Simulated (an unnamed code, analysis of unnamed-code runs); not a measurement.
**SrAl2S4 (Cccm):Al_i (+1), core-level shifts**

Aim: core-level binding energies of the atoms next to Al_i in SrAl2S4 (Cccm), against far atoms. Model: a cell of 56 host atoms with 1 Al put in, relaxed beforehand.

Calculated with the unnamed code; plane-wave PAW DFT, PBEsol; single point of a charged defect supercell with a full core hole on one atom.

## 1. Starting point

The cell holds 57 atoms: 8 Sr, 17 Al and 32 S. Cell: a = 14.695 Å, b = 11.978 Å, c = 11.937 Å, α = 75.8°, β = 52.2°, γ = 52.0°. It derives from SrAl2S4 (space group Cccm). Nearest the centre at fractional (0.111, 0.111, 0.889): Al57 at 0.18 Å, S27 at 2.87 Å, S30 at 2.87 Å, S45 at 2.97 Å, S46 at 2.98 Å, S42 at 3.17 Å, S44 at 3.18 Å, Sr2 at 3.22 Å. The cell carries charge +1.

The cell's shortest repeat is 11.8 Å.

## 2. A core hole on one atom

The cell is charged (+1), so each hole is a run of its own, at one more unit of charge.

core.qp1.Sr_a/input.yaml

```yaml
crystal:
  lattice:
    - [0.0, 10.36681709, 10.41477452]
    - [5.91708563, 0.0, 10.41477452]
    - [5.91708563, 10.36681709, 0.0]
  atoms:
    - { symbol: Sr, position: [0.37633287237, 0.87526024825, 0.12230686297] }
    - { symbol: Sr, position: [0.39749182058, 0.8583473349, 0.60108271601] }
    - { symbol: Sr, position: [0.85669573605, 0.39929404063, 0.14322194335] }
    - { symbol: Sr, position: [0.87538457112, 0.37611641797, 0.6267359028] }
    - { symbol: Sr_a, position: [0.12536047819, 0.6226560672, 0.37884164755] }
    - { symbol: Sr, position: [0.1258310225, 0.62251753315, 0.87557973078] }
    - { symbol: Sr, position: [0.62227233159, 0.12607446819, 0.37620295325] }
    - { symbol: Sr, position: [0.62324880187, 0.12567915168, 0.87355765897] }
    - { symbol: Al, position: [0.11774057705, 0.87401421242, 0.1285895932] }
    - { symbol: Al, position: [0.11940459251, 0.87929011852, 0.62087832247] }
    - { symbol: Al, position: [0.62032521747, 0.38391421638, 0.11754720809] }
    - { symbol: Al, position: [0.61870109972, 0.38173654634, 0.61979402531] }
    - { symbol: Al, position: [0.38103641662, 0.61897919151, 0.3804590705] }
    - { symbol: Al, position: [0.38421761711, 0.62004263197, 0.87879147038] }
    - { symbol: Al, position: [0.87813814106, 0.11987486596, 0.38118753605] }
    - { symbol: Al, position: [0.8761127427, 0.11783177855, 0.8796451126] }
    - { symbol: Al, position: [0.36932574025, 0.1315669562, 0.36842173194] }
    - { symbol: Al, position: [0.36813464549, 0.13160869812, 0.86853863973] }
    - { symbol: Al, position: [0.87345327602, 0.62964155199, 0.3689756647] }
    - { symbol: Al, position: [0.87082641181, 0.63058146976, 0.86845297721] }
    - { symbol: Al, position: [0.13099032911, 0.36961485212, 0.13135518089] }
    - { symbol: Al, position: [0.13106177815, 0.36796757397, 0.63310989281] }
    - { symbol: Al, position: [0.62948206269, 0.87411013223, 0.12801591478] }
    - { symbol: Al, position: [0.63004302574, 0.87124894269, 0.63025597335] }
    - { symbol: S, position: [0.32568251449, 0.67340212097, 0.09167247783] }
    - { symbol: S, position: [0.32432459053, 0.67461139475, 0.59168485562] }
    - { symbol: S, position: [0.83046288374, 0.17409974416, 0.08523144541] }
    - { symbol: S, position: [0.82432851049, 0.17722974297, 0.58968489025] }
    - { symbol: S, position: [0.17669013484, 0.82443855514, 0.40909779079] }
    - { symbol: S, position: [0.17380797861, 0.83049875461, 0.91179653074] }
    - { symbol: S, position: [0.67413229807, 0.32489096597, 0.40974335919] }
    - { symbol: S, position: [0.67446343311, 0.32520161363, 0.90946344111] }
    - { symbol: S, position: [0.34151937841, 0.15788615068, 0.07249000298] }
    - { symbol: S, position: [0.34137413219, 0.15489889088, 0.57465253741] }
    - { symbol: S, position: [0.83971340442, 0.66519148719, 0.07371923319] }
    - { symbol: S, position: [0.83973173123, 0.66073846355, 0.57628179601] }
    - { symbol: S, position: [0.15734835226, 0.34191901145, 0.42907608117] }
    - { symbol: S, position: [0.15462491043, 0.34117057719, 0.92966400812] }
    - { symbol: S, position: [0.66456320374, 0.83998020428, 0.42180585003] }
    - { symbol: S, position: [0.6603932168, 0.84059486882, 0.92337954521] }
    - { symbol: S, position: [0.41753836639, 0.91927309396, 0.32853962864] }
    - { symbol: S, position: [0.41547581359, 0.91878455296, 0.83046963267] }
    - { symbol: S, position: [0.91877892683, 0.41763063695, 0.33501507023] }
    - { symbol: S, position: [0.91787844591, 0.41647631273, 0.83622915524] }
    - { symbol: S, position: [0.08031105885, 0.08191850117, 0.16298926858] }
    - { symbol: S, position: [0.0829132355, 0.08021335731, 0.67363886123] }
    - { symbol: S, position: [0.58143602284, 0.58550871633, 0.16765581189] }
    - { symbol: S, position: [0.58493164821, 0.58225772698, 0.6658719977] }
    - { symbol: S, position: [0.08572671652, 0.58135485277, 0.16642550891] }
    - { symbol: S, position: [0.08532931466, 0.5797573868, 0.66769832379] }
    - { symbol: S, position: [0.58103719965, 0.08635303181, 0.16688922592] }
    - { symbol: S, position: [0.57976514951, 0.08535885164, 0.66757765778] }
    - { symbol: S, position: [0.42180150044, 0.41558916905, 0.33017116998] }
    - { symbol: S, position: [0.4155740382, 0.42192176788, 0.83276423178] }
    - { symbol: S, position: [0.91454365126, 0.916733739, 0.33826392837] }
    - { symbol: S, position: [0.91685852389, 0.91534097498, 0.83136294589] }
    - { symbol: Al, position: [0.10567310957, 0.0998352005, 0.90110116108] }
total_charge: 2
basis:
  ecutwfc: 420
  xc_grid: 2
hamiltonian:
  xc: pbesol
  pseudopotentials: { kind: paw, core_hole: { Sr_a: "3d" } }
kpoints:
  mp_grid: { grid: [1, 1, 1] }
magnetization:
  spin_polarized: true
  initial_magnetization: 0
  spin_locking: { lock_magnetization: hard }
scf:
  occupations: { method: fermi_dirac, width: 0.01 }
  max_iter: 80
output: {}
```

Run with:

```console
$ dft run input.yaml --threads 4 --pin off --max-ram 7536MiB --backend cpu --events-out ev --progress --plain --runs-dir out
```

Numbers of over 12 decimals in the logs are rounded to 6 here.

Log:

```text
[... repeated set-up lines and file paths are left out, and long positions are rounded to six places ...]
Engine: dft, aarch64-unknown-linux-gnu
Pseudopotentials: kind: paw
Pseudopotential: Sr, paw, valence charge 10, recommended cutoff 420 eV (normal), Sr.paw
Pseudopotential: Sr_a, paw, valence charge 11, recommended cutoff 420 eV (normal), Sr.paw, 3d core hole on 1 atom (core spin parallel to the valence's): core energy change +275.710542 eV an atom, in the total energy; [...]
Pseudopotential: Al, paw, valence charge 3, recommended cutoff 420 eV (normal), Al.paw
Pseudopotential: S, paw, valence charge 6, recommended cutoff 420 eV (normal), S.paw
Several datasets of one element share the cell: Sr, Sr_a
Functional definition: PBEsol
  exchange = pbesol_x
  correlation = pbesol_c
Crystal: 57 atoms, lattice volume = 1277.713 Å³
Basis set: ecut = 420 eV, 24919 PW (Γ), exchange–correlation on 200×162×160 points (8 copies of the dense FFT grid, shifted against one another)
Bands: 218, of which v1, the nominal top of the filled ones, is band 161 counted from 1 (160 counted from 0)
Symmetry: 1 space group operations
Space group: P1 (ITA 1), of the structure as read, at distance tolerance 1.1e-4 Å
k-points: 1
Non-local potential: Sr, projectors of the file, l = 0: 3, l = 1: 2, l = 2: 2
Non-local potential: Sr_a, projectors of the file, l = 0: 3, l = 1: 2, l = 2: 2
Non-local potential: Al, projectors of the file, l = 0: 2, l = 1: 2, l = 2: 1
Non-local potential: S, projectors of the file, l = 0: 2, l = 1: 2, l = 2: 2
PAW form: soft (Blöchl's): semilocal exchange-correlation on the pseudo side does not see the compensation charge
PAW frozen core: Sr, regenerated for the run's functional, and the local potential with it (the file was generated under x = pbe(κ = 0.804, μ = 0.219515), c = pbe(β = 0.066725))
PAW frozen core: Sr_a, regenerated for the run's functional, and the local potential with it (the file was generated under x = pbe(κ = 0.804, μ = 0.219515), c = pbe(β = 0.066725))
PAW frozen core: Al, regenerated for the run's functional, and the local potential with it (the file was generated under x = pbe(κ = 0.804, μ = 0.219515), c = pbe(β = 0.066725))
PAW frozen core: S, regenerated for the run's functional, and the local potential with it (the file was generated under x = pbe(κ = 0.804, μ = 0.219515), c = pbe(β = 0.066725))
PAW one-centre angular grid: Sr, 110 points (default); XC on 64 Gauss nodes
PAW one-centre angular grid: Sr_a, 590 points (default); XC on its mesh's 2725 points in the sphere
PAW one-centre angular grid: Al, 110 points (default); XC on 64 Gauss nodes
PAW one-centre angular grid: S, 110 points (default); XC on 64 Gauss nodes
Initial density: superposition of atomic densities (chi_scale 0.1, normalization cell, long waves kept (reshape's long-wave potential 0.03 eV rms))
Initial wavefunctions: pseudopotential atomic-orbital guess
Functional: x = pbesol(κ = 0.804, μ = 0.123457), c = pbesol(β = 0.046)
SCF iter   1: F=—  HF=-65145.413251 eV  |F-HF|=—  |Δ(HF+E_count)|=         —  Δρ=1.94e-2 (↑1.94e-2 ↓1.94e-2)  dr2=3.40e1  dr2_m=6.60e-10  M=0.000 μB ∫|m|=0.000 μB  β_m=0.30  ethr=3.10e-3  ⟨swp⟩=9.0  Hψ=2556  notcnv=0  defer=56
preconditioner: auto → Resta (q_TF=auto, 2.168 Å⁻¹)  ε∞=4.4  [insulator: Δε(μ)=1.298 eV  Ē_g=9.042 eV  σ=0.010 eV  W_gap=1.00  n_scr=192 (ndim 8)  ℏωp=16.7 eV  f_vac=0.000  D(μ)=0.00/eV (n_scr^D=0)  ε∞_Penn≈4.4]
spin=Collinear: Resta preconditioning applied to the charge; magnetization (m = ρ↑ − ρ↓) channel mixes plain (no charge-response kernel on spin).
SCF iter   2: F=—  HF=-65139.063291 eV  |F-HF|=—  |Δ(HF+E_count)|=    6.35e0  Δρ=1.38e-2 (↑1.38e-2 ↓1.37e-2)  dr2=1.72e1  dr2_m=6.18e-4  M=0.000 μB ∫|m|=0.041 μB  β_m=0.65  ethr=3.10e-3  ⟨swp⟩=4.0  Hψ=847  notcnv=0  defer=102
SCF iter   3: F=—  HF=-65132.598683 eV  |F-HF|=—  |Δ(HF+E_count)|=    6.46e0  Δρ=2.38e-3 (↑2.38e-3 ↓2.37e-3)  dr2=3.90e-1  dr2_m=6.29e-4  M=0.000 μB ∫|m|=0.050 μB  β_m=0.82  ethr=3.10e-3  ⟨swp⟩=4.5  Hψ=681  notcnv=0  defer=102
SCF iter   4: F=—  HF=-65132.610948 eV  |F-HF|=—  |Δ(HF+E_count)|=   1.23e-2  Δρ=7.06e-4 (↑6.77e-4 ↓7.06e-4)  dr2=4.89e-2  dr2_m=2.67e-5  M=0.000 μB ∫|m|=0.042 μB  β_m=0.83  ethr=1.21e-4  ⟨swp⟩=3.0  Hψ=832  notcnv=0  defer=102
SCF iter   5: F=—  HF=-65132.620774 eV  |F-HF|=—  |Δ(HF+E_count)|=   9.83e-3  Δρ=2.20e-4 (↑2.20e-4 ↓2.14e-4)  dr2=5.87e-3  dr2_m=3.34e-5  M=0.000 μB ∫|m|=0.042 μB  β_m=0.92  ethr=1.52e-5  ⟨swp⟩=4.0  Hψ=692  notcnv=0  defer=102
SCF iter   6: F=—  HF=-65132.628137 eV  |F-HF|=—  |Δ(HF+E_count)|=   7.36e-3  Δρ=8.12e-5 (↑8.11e-5 ↓8.12e-5)  dr2=1.06e-3  dr2_m=2.51e-8  M=0.000 μB ∫|m|=0.043 μB  β_m=0.96  ethr=1.82e-6  ⟨swp⟩=3.0  Hψ=542  notcnv=0  defer=102
SCF iter   7: F=—  HF=-65132.630312 eV  |F-HF|=—  |Δ(HF+E_count)|=   2.18e-3  Δρ=2.98e-5 (↑2.95e-5 ↓2.98e-5)  dr2=1.10e-4  dr2_m=4.84e-7  M=0.000 μB ∫|m|=0.043 μB  β_m=0.98  ethr=3.31e-7  ⟨swp⟩=3.0  Hψ=627  notcnv=0  defer=102
SCF iter   8: F=—  HF=-65132.630550 eV  |F-HF|=—  |Δ(HF+E_count)|=   2.38e-4  Δρ=1.02e-5 (↑1.02e-5 ↓9.99e-6)  dr2=1.36e-5  dr2_m=4.44e-9  M=0.000 μB ∫|m|=0.043 μB  β_m=0.99  ethr=3.43e-8  ⟨swp⟩=3.0  Hψ=644  notcnv=0  defer=102
SCF iter   9: F=—  HF=-65132.631759 eV  |F-HF|=—  |Δ(HF+E_count)|=   1.21e-3  Δρ=3.49e-6 (↑3.49e-6 ↓3.46e-6)  dr2=1.29e-6  dr2_m=1.42e-10  M=0.000 μB ∫|m|=0.043 μB  β_m=0.95  ethr=4.22e-9  ⟨swp⟩=2.0  Hψ=694  notcnv=0  defer=102
SCF iter  10: F=-65132.631759 eV  HF=-65132.631759 eV  |F-HF|=5.33e-8  |Δ(HF+E_count)|=   6.51e-7  Δρ=9.06e-7 (↑9.06e-7 ↓8.83e-7)  dr2=5.80e-8  dr2_m=4.86e-11  M=0.000 μB ∫|m|=0.043 μB  ethr=3.11e-11  ⟨swp⟩=2.0  Hψ=1300  notcnv=0
SCF 1 converged in 10 iterations: F = -65132.631759 eV  dr2 = 5.80e-8
  greatest PAW one-centre occupation: 0.992 electrons in one spin orbital (limit 2), on the Sr atom at site 4 (counted from 0), in its partial waves of l = 0
SCF converged after 10 iterations
Stability checked in part: among states of this total moment the steps that led to this state did not find it unstable. No probe was made; neither looks for a lower state of another moment (fixed_total_moment; see scf.lower_state_search)
Magnetization: 0.0000 μB (161.0000 up, 161.0000 down)
Absolute magnetization: 0.0422 μB (∫|ρ↑−ρ↓|, with the PAW one-centre terms)
Spin contamination: 0.0002 ħ² per cell (⟨S²⟩ above its minimum at these occupations)
Per-site moments (μB) at R_I (Å): [(-2.5111555442518918e-5, 1.259881), (-7.567460372999198e-6, 1.230964), (-6.522564036104923e-6, 1.228862), [... 54 left out ...]
Free energy (F): -65132.631759 eV
Harris-Foulkes:  -65132.631759 eV  (|F-HF|=5.33e-8)
Internal energy: -65132.631759 eV  (E = F + TS)
E sigma→0 (E₀):  -65132.631759 eV
Fermi energy:    6.396919 (↑ 6.393403, ↓ 6.419715) eV
--- Per-component energies (eV) ---
  E_band       = -974.887664
  E_kinetic    = 5829.968550
  E_local      = -10299.288443  (includes V_loc(G=0)·N_el)
  E_nonlocal   = 2747.076778
  E_hartree    = 2959.239816
  E_xc         = -5133.109341
  E_vxc        = -4607.754121  (∫ρ·V_xc dr)
  E_paw        = -47542.593633  (= ΣΔE_a)
  E_vpaw       = -563.367925  (= ΣTr[D̂ρ^β])
  E_aug_tail   = -0.000001  (compensation charges beyond the density's cutoff)
  E_ewald      = -13972.884201
  E_core_change = 278.958715  (= ΣΔE_core)
  E_smearing   = -0.000000  (= −TS)
  E_closure    = 0.000000  (closes the sum)
  E_deformation_potential = 24.974970  (in the stress; not in F)
  Σ components = -65132.631759   (vs F -65132.631759, Δ=0.00e0)
```

Run time: 14 s. Hardware: 4 threads of Arm Neoverse V2, shared host; peak memory 2.1 GiB; 52 s of CPU time.

## 3. The other atoms

The same input with the label on another atom. Differences of total energies between atoms of one element are shifts of the binding energy; the hole's own image term cancels, but its interaction with the images of the charged defect depends on where it sits, and is left in.

| atom | shell | distance (Å) | shift from the farthest atom (eV) | time |
| --- | --- | --- | --- | --- |
| Al57 | 2p | 0.18 | +0.20 | 13 s |
| Al19 | 2p | 7.06 | +0.00 | 12 s |
| S27 | 2p | 2.87 | +0.32 | 13 s |
| S45 | 2p | 2.97 | +0.24 | 13 s |
| S42 | 2p | 3.17 | +0.05 | 13 s |
| S36 | 2p | 6.86 | +0.00 | 13 s |
| Sr2 | 3d | 3.22 | -0.16 | 14 s |
| Sr5 | 3d | 7.19 | +0.00 | 14 s |

## 4. Results

```
shift of S 2p on S27, 2.9 Å from the centre   : +0.32 eV
shift of S 2p on S45, 3.0 Å from the centre   : +0.24 eV
shift of Al 2p on Al57, 0.2 Å from the centre : +0.20 eV
shift of Sr 3d on Sr2, 3.2 Å from the centre  : -0.16 eV
```

The largest shift is +0.32 eV, on S27: the images of the charged defect can move it by tenths of an eV, so its size isn't settled. Total-energy differences hold the final-state screening. The far atom is only some ångströms off, so it stands for the bulk roughly; holes see their images. Limits: sampling at the zone centre alone can move energies of charged and open-shell states by tenths of an eV or more in cells of this size; PBEsol makes the gap too small and tends to spread out bound carriers.

[Logs are printed without paths, hosts, clocks, repeated set-up lines and the standing remarks that a program may print on its own settings, such as how far it seeks lower states.]

[Hosts, paths, dates, database ids (printed as entryN), source tags and the programs' standing remarks are cut or masked in the printed files.]

[For some hosts the program warned that the k-mesh of the response run may be too coarse for force constants and the static dielectric constant; such warnings are not shown here.]
